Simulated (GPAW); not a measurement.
**CdSe: optical spectrum from first principles**

Aim: the dielectric function of CdSe, and the optical constants that follow from it.

Method: DFT, PBE, plane-wave PAW (GPAW data sets), scalar-relativistic, RPA, optical limit, in GPAW 26.7.0.

This is a report of a sequence of runs, with most program output left out.

### 1. The structure

The structure is cubic, space group F-43m (No. 216). Conventional cell: a = 6.141 Å, b = 6.141 Å, c = 6.141 Å, α = 90.00°, β = 90.00°, γ = 90.00°. Cd has 4 Se at 2.66 Å nearest. Nearest to Se lie 4 Cd at 2.66 Å. Farther neighbours and most contacts between anions are not listed.

### 2. Ground state

The self-consistent density comes first; it also tells whether there is a gap, which decides the occupations and the need for a Drude term.

This step: DFT, PBE, plane-wave PAW (GPAW data sets), scalar-relativistic, ground state (GPAW 26.7.0).

gs.py

```python
from ase import Atoms
from ase.dft.bandgap import bandgap
from gpaw import GPAW, PW, FermiDirac

atoms = Atoms(['Cd', 'Se'],
              cell=[[0.000000000000, 3.070271198600, 3.070271198600],
                    [3.070271198600, 0.000000000000, 3.070271198600],
                    [3.070271198600, 3.070271198600, 0.000000000000]],
              scaled_positions=[[0.000000000000, 0.000000000000, 0.000000000000],
                                [0.250000000000, 0.250000000000, 0.250000000000]],
              pbc=[True, True, True])
atoms.calc = GPAW(mode=PW(500), xc='PBE', kpts={'size': (6, 6, 6), 'gamma': True},
                  occupations=FermiDirac(0.05), maxiter=150, txt='gs.txt')
print('energy (eV)', atoms.get_potential_energy())
print('Fermi level (eV)', atoms.calc.get_fermi_level())
print('valence electrons', atoms.calc.get_number_of_electrons())
print('gap (eV)', bandgap(atoms.calc, output=None)[0])
print('direct gap (eV)', bandgap(atoms.calc, direct=True, output=None)[0])
atoms.calc.write('gs.gpw')
```

Started as:

```sh
> OMP_NUM_THREADS=1 python gs.py
```

Elapsed: 5.4 s, on 1 thread of Intel Xeon Platinum 8488C (Sapphire Rapids), shared host; peak memory 0.15 GiB.

Numbers from this step:

```
energy                 : -5.676 eV
Fermi energy           : 3.638 eV
gap on the k-mesh      : 0.5430 eV
direct gap on the mesh : 0.5430 eV
electrons              : 18
```

There is a gap, 0.54 eV on this mesh (points off the mesh can give less), so no carriers' term is needed.

### 3. Bands for the response

The response needs many more empty bands than the density does.

This step: DFT, PBE, plane-wave PAW (GPAW data sets), scalar-relativistic, bands at fixed density (GPAW 26.7.0).

nscf.py

```python
from ase.dft.bandgap import bandgap
from gpaw import GPAW, FermiDirac

calc = GPAW('gs.gpw').fixed_density(kpts={'size': (10, 10, 10), 'gamma': True}, nbands=43, convergence={'bands': 37},
                                    occupations=FermiDirac(0.001), txt='nscf.txt')
print('gap (eV)', bandgap(calc, output=None)[0])
print('direct gap (eV)', bandgap(calc, direct=True, output=None)[0])
print('top band over the Fermi level (eV)', min(calc.get_eigenvalues(kpt=k)[36] for k in range(len(calc.get_ibz_k_points()))) - calc.get_fermi_level())
calc.write('full.gpw', mode='all')
```

Started as:

```sh
> OMP_NUM_THREADS=1 python nscf.py
```

Run time: 62 s. Hardware: 1 thread; peak memory 0.21 GiB.

### 4. Dielectric function, RPA

Transitions between filled and empty bands, summed over the zone, give the optical response, so mesh, band count and broadening shape it.

The induced potential is part of this response.

This step: DFT, PBE, plane-wave PAW (GPAW data sets), scalar-relativistic, RPA, optical limit (GPAW 26.7.0).

df.py

```python
from gpaw.response.df import DielectricFunction

df = DielectricFunction('full.gpw', frequencies={'type': 'nonlinear', 'domega0': 0.03, 'omega2': 8},
                        ecut=50,
                        eta=0.15,
                        nbands=37,
                        txt='df.txt')
for direction in ['x']:
    df.get_dielectric_function(xc='RPA', direction=direction, filename=f'df_{direction}.csv')
```

Started as:

```sh
> OMP_NUM_THREADS=1 python df.py
```

Elapsed: 10 s, on 1 thread; peak memory 0.3 GiB.

This step gave:

* electronic dielectric constant ε∞, mean over x, y and z (by symmetry where fewer were run): 9.450

Some rows of df_x.csv (energy; Re and Im without local fields; Re and Im with them):

```text
0.000000, 10.240018, -0.000000, 9.450464, -0.000000
0.429336, 10.938917, 3.238436, 10.144428, 3.223990
0.878195, 6.973599, 1.159045, 6.141964, 1.143403
1.347938, 8.599766, 3.169038, 7.728773, 3.083573
1.840057, 7.630617, 2.179147, 6.679725, 2.082960
2.356191, 7.917052, 3.180248, 6.878768, 2.956922
2.898142, 6.975973, 4.969126, 5.955239, 4.584603
3.467895, 6.115516, 6.510432, 5.230646, 5.874500
4.067647, 5.092861, 4.683390, 3.891478, 4.167464
4.699832, 5.051742, 5.642940, 3.772290, 4.680472
5.367152, 2.594627, 9.025497, 2.273408, 7.124079
6.072622, 0.123652, 5.790546, -0.010709, 4.603322
6.819608, 0.093558, 7.326856, 1.160933, 5.081230
7.611886, -2.136264, 5.289711, -0.326130, 4.420667
8.453705, -1.945579, 2.687248, -1.240909, 2.703626
9.349861, -1.086477, 1.698198, -0.752886, 1.585955
10.305790, -0.500591, 1.587574, -0.172213, 1.324419
11.327680, -0.605936, 1.331253, -0.094964, 1.289904
12.422601, -0.190667, 0.851371, 0.018460, 0.872860
13.598673, 0.155185, 0.809335, 0.295393, 0.700029
```

The Im ε, E ∥ x has structure finer than the step of the table below, so its rows give means over 0.25 eV, whole bins alone (the curve runs from 0 to 14.0 eV). Peaks (eV: height): 0.556: 5.02, 1.417: 3.46, 2.819: 4.96, 3.594: 6.11, 5.221: 7.30, 7.153: 5.56.

Sum at mesh points, not converged in k; values under the direct gap are tails of Lorentzian lines. Table of Im ε, E ∥ x by photon energy; means over each step:

| photon energy (eV) | Im ε, E ∥ x |
| --- | --- |
| 0.25 | 1.07 |
| 0.50 | 4.06 |
| 0.75 | 2.18 |
| 1.00 | 1.03 |
| 1.25 | 2.06 |
| 1.50 | 2.74 |
| 1.75 | 1.99 |
| 2.00 | 2.32 |
| 2.25 | 2.69 |
| 2.50 | 3.00 |
| 2.75 | 4.55 |
| 3.00 | 4.29 |
| 3.25 | 5.10 |
| 3.50 | 5.99 |
| 3.75 | 5.32 |
| 4.00 | 4.45 |
| 4.25 | 4.69 |
| 4.50 | 4.99 |
| 4.75 | 4.71 |
| 5.00 | 5.96 |
| 5.25 | 7.22 |
| 5.50 | 6.93 |
| 5.75 | 6.23 |
| 6.00 | 4.91 |
| 6.25 | 3.76 |
| 6.50 | 3.91 |
| 6.75 | 4.98 |
| 7.00 | 5.24 |
| 7.25 | 5.16 |
| 7.50 | 4.40 |
| 7.75 | 4.63 |
| 8.00 | 3.93 |
| 8.25 | 2.96 |
| 8.50 | 2.67 |
| 8.75 | 2.26 |
| 9.00 | 1.88 |
| 9.25 | 1.62 |
| 9.50 | 1.52 |
| 9.75 | 1.46 |
| 10.00 | 1.32 |
| 10.25 | 1.29 |
| 10.50 | 1.36 |
| 10.75 | 1.27 |
| 11.00 | 1.16 |
| 11.25 | 1.23 |
| 11.50 | 1.21 |
| 11.75 | 1.03 |
| 12.00 | 0.921 |
| 12.25 | 0.841 |
| 12.50 | 0.838 |
| 12.75 | 0.713 |
| 13.00 | 0.742 |
| 13.25 | 0.748 |
| 13.50 | 0.705 |
| 13.75 | 0.771 |

Sum at mesh points, not converged in k. Table of reflectivity at normal incidence, E ∥ x by photon energy; read off at these points:

photon energy (eV), reflectivity at normal incidence, E ∥ x (%) and a bar from the least value:
```
    0.000       25.9 ################
    0.250       26.9 #################
    0.461       28.9 ###################
    0.500       28.6 ###################
    0.750       17.8 ########
    1.000       20.1 ###########
    1.250       23.7 ##############
    1.500       20.3 ###########
    1.750       20.8 ###########
    2.000       21.9 ############
    2.250       22.7 #############
    2.500       23.2 ##############
    2.750       26.1 ################
    3.000       23.6 ##############
    3.250       26.6 #################
    3.500       26.8 #################
    3.750       24.5 ###############
    4.000       21.9 ############
    4.250       23.4 ##############
    4.500       23.7 ##############
    4.750       22.3 #############
    5.000       26.9 #################
    5.250       31.1 #####################
    5.500       31.7 ######################
    5.715       34.4 ########################
    5.750       34.1 ########################
    6.000       30.8 #####################
    6.250       24.7 ###############
    6.500       20.3 ###########
    6.750       26.3 ################
    7.000       28.4 ###################
    7.250       33.9 ########################
    7.500       31.1 #####################
    7.750       33.7 #######################
    8.000       40.1 ##############################
    8.147       40.5 ##############################
    8.250       39.8 #############################
    8.500       36.5 ##########################
    8.750       39.1 #############################
    9.000       37.3 ###########################
    9.250       34.3 ########################
    9.500       30.9 #####################
    9.750       28.3 ##################
   10.000       27.7 ##################
   10.250       21.7 ############
   10.500       22.5 #############
   10.750       22.3 #############
   11.000       21.7 ############
   11.250       18.1 #########
   11.500       22.0 ############
   11.750       23.1 #############
   12.000       21.0 ###########
   12.250       18.7 #########
   12.500       18.0 #########
   12.750       15.9 #######
   13.000       12.1 ###
   13.250       12.5 ###
   13.500       10.8 ##
   13.750        9.1
```

The Im ε, E ∥ x has structure finer than the step of the table below, so its rows give means over 0.5 eV, whole bins alone (the curve runs from 0 to 14.0 eV). Peaks (eV: height): without local fields 0.56: 5.03, 1.42: 3.53, 3.34: 6.83, 5.17: 9.37, 6.71: 7.64; with local fields 0.56: 5.02, 1.42: 3.46, 2.82: 4.96, 3.59: 6.11, 5.22: 7.30, 7.15: 5.56.

Sum at mesh points, not converged in k; values under the direct gap are tails of Lorentzian lines. The Im ε, E ∥ x by photon energy; means over each step:

| photon energy (eV) | without local fields | with local fields |
| --- | --- | --- |
| 0.5 | 3.14 | 3.13 |
| 1.0 | 1.28 | 1.25 |
| 1.5 | 2.58 | 2.51 |
| 2.0 | 2.43 | 2.30 |
| 2.5 | 3.58 | 3.28 |
| 3.0 | 4.94 | 4.47 |
| 3.5 | 6.50 | 5.86 |
| 4.0 | 5.10 | 4.56 |
| 4.5 | 5.85 | 4.93 |
| 5.0 | 7.72 | 5.95 |
| 5.5 | 8.73 | 6.94 |
| 6.0 | 6.09 | 4.90 |
| 6.5 | 6.22 | 4.06 |
| 7.0 | 7.16 | 5.25 |
| 7.5 | 5.43 | 4.57 |
| 8.0 | 3.64 | 3.91 |
| 8.5 | 2.51 | 2.63 |
| 9.0 | 1.85 | 1.89 |
| 9.5 | 1.63 | 1.53 |
| 10.0 | 1.46 | 1.33 |
| 10.5 | 1.51 | 1.34 |
| 11.0 | 1.32 | 1.19 |
| 11.5 | 1.15 | 1.19 |
| 12.0 | 0.841 | 0.919 |
| 12.5 | 0.779 | 0.810 |
| 13.0 | 0.793 | 0.736 |
| 13.5 | 0.807 | 0.721 |

The loss function −Im 1/ε at q → 0, E ∥ x has structure finer than the step of the table below, so its rows give means over 0.5 eV, whole bins alone (the curve runs from 0 to 14.0 eV). Peaks (eV: height): 12.75: 1.43.

Sum at mesh points, not converged in k; values under the direct gap are tails of Lorentzian lines. Table of loss function −Im 1/ε at q → 0, E ∥ x by energy loss; means over each step:

| energy loss (eV) | loss function −Im 1/ε at q → 0, E ∥ x |
| --- | --- |
| 0.5 | 0.0463 |
| 1.0 | 0.0274 |
| 1.5 | 0.0492 |
| 2.0 | 0.0439 |
| 2.5 | 0.0508 |
| 3.0 | 0.0739 |
| 3.5 | 0.0979 |
| 4.0 | 0.124 |
| 4.5 | 0.121 |
| 5.0 | 0.107 |
| 5.5 | 0.136 |
| 6.0 | 0.208 |
| 6.5 | 0.223 |
| 7.0 | 0.185 |
| 7.5 | 0.217 |
| 8.0 | 0.221 |
| 8.5 | 0.301 |
| 9.0 | 0.396 |
| 9.5 | 0.549 |
| 10.0 | 0.682 |
| 10.5 | 0.728 |
| 11.0 | 0.825 |
| 11.5 | 0.821 |
| 12.0 | 1.07 |
| 12.5 | 1.24 |
| 13.0 | 1.30 |
| 13.5 | 1.23 |

At chosen wavelengths:

| wavelength (nm) | n | k | R (%) | 1/α |
| --- | --- | --- | --- | --- |
| 1550 | 2.41 | 0.317 | 17.8 | 390 nm |
| 800 | 2.47 | 0.462 | 19.4 | 138 nm |
| 633 | 2.67 | 0.419 | 21.7 | 120 nm |
| 532 | 2.70 | 0.549 | 22.8 | 77 nm |
| 450 | 2.80 | 0.844 | 26.1 | 42 nm |
| 405 | 2.60 | 0.798 | 23.5 | 40 nm |
| 248 | 2.52 | 1.178 | 26.9 | 17 nm |

Below the direct gap, k and the depth come from the tails of the Lorentzian lines, not from transitions.

Rows near the edge hang on the gap, which this functional as a rule makes too small, and phonon-assisted absorption is left out.

### 5. Results

| Quantity | Value |
| --- | --- |
| electronic dielectric constant ε∞, mean over x, y and z (by symmetry where fewer were run) (RPA) | 9.45 |

**Reading.** At this level (PBE, RPA) CdSe has ε∞ = 9.45 and n = 2.41 at 1550 nm. On the mesh the gap is 0.54 eV and the least direct gap 0.54 eV. Local fields change the static value along x from 10.24 to 9.45 (-8 %). Excitons and phonon-assisted transitions are missing; PBE gaps are as a rule too small, which pulls the onset down and ε∞ up. In this version of GPAW the matrix elements of the optical limit are incomplete, which can lower ε − 1 by up to a tenth where first-row anions or d states rule, and shift it by more in d metals. The sum runs over mesh points 0.18 Å⁻¹ apart with no interpolation, so peaks are partly noise of the mesh; over so small a direct gap single mesh points weigh heavily, so ε∞, n and their changes from run to run can be far off.

[Machine, clock and banner lines and Python warnings are left out of the logs.]

[Logs are printed without paths, hosts, clocks, repeated set-up lines and the standing remarks that a program may print on its own settings, such as how far it seeks lower states.]

[Hosts, paths, dates, database ids (printed as entryN), source tags and the programs' standing remarks are cut or masked in the printed files.]
